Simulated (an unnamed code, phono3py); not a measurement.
### Heat carried by phonons in RbCl (Fm-3m)

Symmetry: Fm-3m, No. 225, cubic system. Conventional cell: a = 6.377 Å, b = 6.377 Å, c = 6.377 Å, α = 90.00°, β = 90.00°, γ = 90.00°. Nearest to Rb lie 6 Cl at 3.19 Å. Nearest to Cl lie 6 Rb at 3.19 Å. Farther neighbours and most contacts between anions are not listed.

```xyz
2
Lattice="0.0000 3.1885 3.1885 3.1885 0.0000 3.1885 3.1885 3.1885 0.0000" Properties=species:S:1:pos:R:3 pbc="T T T"
Rb    0.0000    0.0000    0.0000
Cl    3.1885    3.1885    3.1885
```

* method: DFT LDA, scalar-relativistic, plane waves, PAW
* program: unnamed code
* settings of one run: cutoff 420 eV, 6×6×6 k-mesh, fixed occupations, third order supercell 3×3×3, pair cutoff 4.659 Å, distances inside cutoff 2, atoms in the supercell 54, q-mesh of the transport sums 17×17×17, isotopes natural, dipole term asked on, 6×6×6 q-mesh
* cost: 4 runs, 13 min in all on 16 threads of Arm Neoverse V2, shared host (the runs of this entry)
* notes: The database entry behind the starting cell differs from later determinations by our own check (about 0.5 % short). The program’s warnings: rigid motions undeclared. A measured thermal conductivity near room temperature is 2.8 W/m/K (arXiv:1611.05714); the calculated 5.16 W/m/K differs by +84 %. The relaxed cell is 8 % smaller in volume than the database cell, which stiffens most phonons and usually raises κ; no run here tested that. Four-phonon, defect and boundary scattering, which are left out, would lower the calculated value; thermal expansion is left out too. The conductivities include the coherence part between close branches; the shares for grains, isotopes, branches and paths are of the relaxation-time populations alone. Cubic couplings among atoms farther apart than the pair cutoff are dropped, and neither the cutoff nor the q-mesh was shown to be converged here.
* highest frequency: 183 cm⁻¹
* Debye temperature from the second moment: 201 K
* κ at 300 K (relaxation time): 5.024 W/m/K
* κ at 300 K (full solution): 5.156 W/m/K
* mean free path at half of κ: 19.9 nm
* share of κ above the three lowest branches: 0.033

The lattice of RbCl conducts 5.16 W/(m K) at 300 K by LDA (mean over directions, full solution). The full solution lies +3 % from the relaxation-time value at 300 K, so the relaxation-time approximation serves here.

[Logs are printed without paths, hosts, clocks, repeated set-up lines and the standing remarks that a program may print on its own settings, such as how far it seeks lower states.]

[Hosts, paths, dates, database ids (printed as entryN), source tags and the programs' standing remarks are cut or masked in the printed files.]

[A step with changed settings may run another functional than the one named; its input shows which.]
